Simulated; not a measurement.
# Elastic response of glassy 62SiO2-38Na2O (mol %) (96 atoms): runs compared

Aim: relax glassy 62SiO2-38Na2O (mol %) (96 atoms), then change its volume and shape to read moduli from the stress.

Computed with an electronic-structure code: Kohn-Sham DFT, PBE, PAW (set soft_2), plane waves.

## Step 1: The cell as built

The cell holds 96 atoms: 20 Si, 24 Na and 52 O. Its edges and angles: a = 10.750 Å, b = 10.750 Å, c = 10.750 Å, α = 90.0°, β = 90.0°, γ = 90.0°. 96 atoms (20 Si, 24 Na, 52 O) placed at random at 2.48 g/cm³, melted at 4000 K for 10 ps at fixed volume with the Morse and Coulomb pair potential with partial charges (Pedone, Malavasi, Menziani, Cormack and Segre, J. Phys. Chem. B 110, 11780 (2006)). Quenched from 4000 K to 300 K at 50 K/ps and fixed volume, held 10 ps at zero pressure.

Limits known from the start: The quench rate of 50 K/ps is many orders above laboratory rates, so the cell is likely richer in defects and strain than a real sample. The network of bonds at the start is that of the classical potential that made the cell, and needn't be the one that DFT or experiment would give. Sampling is at Γ alone.

## Step 2: The reference run

The reference is a single point at the end of the relaxation.

Every strained cell starts from the geometry of this run, and its atoms are relaxed with the cell held.

Its input, with most atom lines left out:

```yaml
crystal:
  lattice:
    - [10.82692, -0.09134, 0.11298]
    - [-0.09134, 10.9619, -0.23271]
    - [0.11298, -0.23271, 11.05824]
  atoms:
    - { symbol: Si, position: [0.48803, 0.70563, 0.26187] }
    - { symbol: Si, position: [0.66848, 0.51902, 0.65787] }
    - { symbol: Si, position: [0.72902, 0.08848, 0.60075] }
    - { symbol: Si, position: [0.66028, 0.48768, 0.1602] }
    - { symbol: Si, position: [0.05132, 0.0458, 0.86785] }
    - { symbol: Si, position: [0.47103, 0.82039, 0.01192] }
    - { symbol: Si, position: [0.46659, 0.37639, 0.50495] }
    [... atom lines 8 to 96 left out ...]
kpoints:
  mp_grid: { grid: [1, 1, 1] }
hamiltonian:
  xc: pbe
scf:
  occupations: { method: fixed }
output:
  forces: true
  stress: true
  populations: true
  dos:
    method: { smearing: { sigma: 0.08 } }
    de: 0.1
    projected: { site_lists: { Na: [Na], O: [O], Si: [Si] } }
  eigenvalues: true
  write_density: true
  write_potential: true
  volumetric_format: npy
```

```
free energy per atom   : -812.4676 eV/atom
r.m.s. force component : 0.00175 eV/Å
pressure               : 0.005236 GPa
```

Filled and empty levels are parted by 2.63 eV (at Γ alone); a semilocal functional tends to put such gaps too low. In a disordered cell it changes from sample to sample, and tail or defect levels can set it.

## Step 3: The runs

Each row is one run, on 4 threads of Intel Xeon Platinum 8488C (Sapphire Rapids), shared host. The free energy is the program's total, comparable only between runs with the same functional, potentials and atoms.

```tsv
run	atoms	outcome	ionic steps, all passes	free energy (eV)	time	host memory (GiB)
Single point at the start	96	converged	-	-77985.174	11 s	1.5
Cell and atoms relaxed	96	converged	22	-77996.893	3.6 min	1.6
Single point at the relaxed geometry	96	converged	-	-77996.893	18 s	1.8
Volume -3 %	96	converged	6	-77996.731	83 s	1.7
Volume +3 %	96	converged	6	-77996.765	89 s	1.8
Volume -6 %	96	converged	7	-77996.244	78 s	1.7
Volume +6 %	96	converged	25	-77996.848	6.1 min	1.9
Volume -10 %	96	converged	10	-77995.048	2 min	1.6
Stretched by 1 % along x	96	converged	4	-77996.868	46 s	1.8
Compressed by 1 % along x	96	converged	4	-77996.857	47 s	1.7
Sheared by 2 % in xy	96	converged	5	-77996.842	62 s	1.8
```

In some runs the program notes that the SCF threshold is loose for the stress.

## Step 4: Pressure against volume

Atoms are relaxed at each volume, in the scaled cell.

```tsv
volume change (%)	volume (Å³/atom)	energy change (meV/atom)	pressure (GPa)	largest move on relaxing (Å)	bonds	gap (eV)
-10	12.296	19.21	4.82	0.71	202	2.95
-6	12.843	6.76	2.73	0.38	196	2.77
-3	13.253	1.68	1.29	0.16	195	2.69
+0	13.663	0.00	0.01	-	192	2.63
+3	14.073	1.33	-1.06	0.17	191	2.58
+6	14.482	0.47	-1.65	1.73	190	2.52
```

## Step 5: Uniaxial strain and shear

Stress (GPa, compression positive) less that of the relaxed cell, atoms relaxed:

```tsv
strain	xx	yy	zz	xy	energy change (meV/atom)
stretched by 1 % along x	-0.797	-0.299	-0.285	0.096	0.26
compressed by 1 % along x	0.878	0.332	0.319	-0.100	0.38
sheared by 2 % in xy	0.178	0.170	0.059	-0.603	0.53
```

## Step 6: Outcome

The bulk modulus, from the slope of pressure against ln V over the three points nearest the relaxed volume, is 39.2 GPa; a quadratic over all points gives a pressure derivative of about 5.0. The count of bonds runs from 190 to 202 over the series, so at some points contacts cross the cutoffs. At -10 % and +6 % some atom moved by over 0.5 Å on relaxing, so those points may sit in another local minimum. The gap goes from 2.95 eV at the smallest volume to 2.52 eV at the largest, -2.5 eV per unit of ln V by a straight line, on the run's k-points. In the Cartesian axes of the cell, finite differences give C11 = 83.8, C12 = 31.6, C13 = 30.2 and C66 = 30.1 GPa (the shear of 2 % is the engineering strain, εxy = 0.01). The mean of C11, C12 and C13, which equals the bulk modulus in a cubic or isotropic solid, is 48.5 GPa: it lies 24 % over the bulk modulus from the volumes. For an isotropic solid C66 would equal (C11 − C12)/2 = 26.1 GPa; so small a sample needn't be isotropic, and C66 rests on one shear. With the bulk modulus and C66 as K and G, Young's modulus would be about 72 GPa and Poisson's ratio 0.19.

Caveats: Strains are finite and relaxations stop at the force tolerance of the input, which can leave moduli too stiff; they are those of a static cell at zero temperature. Volumes are changed with the cell's shape held, so in an anisotropic solid the modulus lies over the one under free hydrostatic load. The program notes that the SCF threshold of the relaxations is loose for the stress.

The DFT runs together took 19 min of wall time.

[Logs are printed without paths, hosts, clocks, repeated set-up lines and the standing remarks that a program may print on its own settings, such as how far it seeks lower states.]

[Hosts, paths, dates, database ids (printed as entryN), source tags and the programs' standing remarks are cut or masked in the printed files.]
